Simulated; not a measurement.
All by the program, PBE, independent particles, with spin-orbit coupling, without spin polarisation; meshes and broadenings differ.

Problem. Order these by least direct gap, lowest first.
A. Te2Pt sheet (P-3m1), 2.3 Å² an atom
B. Bi2TeS2 sheet (P-3m1), 3.0 Å² an atom
C. Te2W sheet (P-6m2), 3.7 Å² an atom
D. PtSe2 sheet (P-3m1), 4.1 Å² an atom

Solution. B (0.20 eV), A (0.52 eV), C (0.74 eV), D (1.42 eV).

For reference: Te2Pt sheet, least direct gap 0.52 eV, static polarisability 30.98 Å, strongest peak along the first axis at 5.45 eV; Te2W sheet, least direct gap 0.74 eV, static polarisability 10.69 Å, strongest peak along the first axis at 3.32 eV; PtSe2 sheet, least direct gap 1.42 eV, static polarisability 8.37 Å, strongest peak along the first axis at 6.30 eV; Bi2TeS2 sheet, least direct gap 0.20 eV, static polarisability 26.88 Å, strongest peak along the first axis at 3.41 eV.

Cells made by substitution are models, which may or may not match a known phase.

Wall times in the study that this comes from, which may hold more runs than are used here (cutoff 420 eV), on shared hosts:

| run | level | formula | atoms | k-mesh | dense mesh | hardware | wall time |
| --- | --- | --- | --- | --- | --- | --- | --- |
| cell relaxation | PBE+D3(BJ) | Te2Pt | 6 | 8×8×1 | – | 4 threads of AMD EPYC 9R45 (Zen 5) | 18 s |
| SCF and bands | PBE+D3(BJ) | Te2Pt | 6 | 8×8×1 | – | 4 threads of AMD EPYC 9R45 (Zen 5) | 4.3 s |
| SCF and optical response | PBE, spin-orbit | Te2Pt | 6 | 8×8×1 | 12×12×1 | 4 threads of AMD EPYC 9R45 (Zen 5) | 13 min |
| cell relaxation | PBE | Te2W | 3 | 9×9×1 | – | 4 threads of Intel Xeon Platinum 8488C (Sapphire Rapids) | 18 s |
| SCF and bands | PBE | Te2W | 3 | 9×9×1 | – | 4 threads of Intel Xeon Platinum 8488C (Sapphire Rapids) | 4.1 s |
| SCF and optical response | PBE, spin-orbit | Te2W | 3 | 9×9×1 | 15×15×1 | 4 threads of Intel Xeon Platinum 8488C (Sapphire Rapids) | 3.4 min |
| cell relaxation | PBE | PtSe2 | 3 | 8×8×1 | – | 4 threads of Arm Neoverse V2 | 7.3 s |
| SCF and bands | PBE | PtSe2 | 3 | 8×8×1 | – | 4 threads of Arm Neoverse V2 | 2.8 s |
| SCF and optical response | PBE, spin-orbit | PtSe2 | 3 | 8×8×1 | 15×15×1 | 4 threads of Arm Neoverse V2 | 3.7 min |
| cell relaxation | PBE | Bi2TeS2 | 5 | 8×8×1 | – | 4 threads of Intel Xeon Platinum 8488C (Sapphire Rapids) | 19 s |
| SCF and bands | PBE | Bi2TeS2 | 5 | 7×7×1 | – | 4 threads of Intel Xeon Platinum 8488C (Sapphire Rapids) | 4.6 s |
| SCF and optical response | PBE, spin-orbit | Bi2TeS2 | 5 | 7×7×1 | 12×12×1 | 4 threads of Intel Xeon Platinum 8488C (Sapphire Rapids) | 6.1 min |
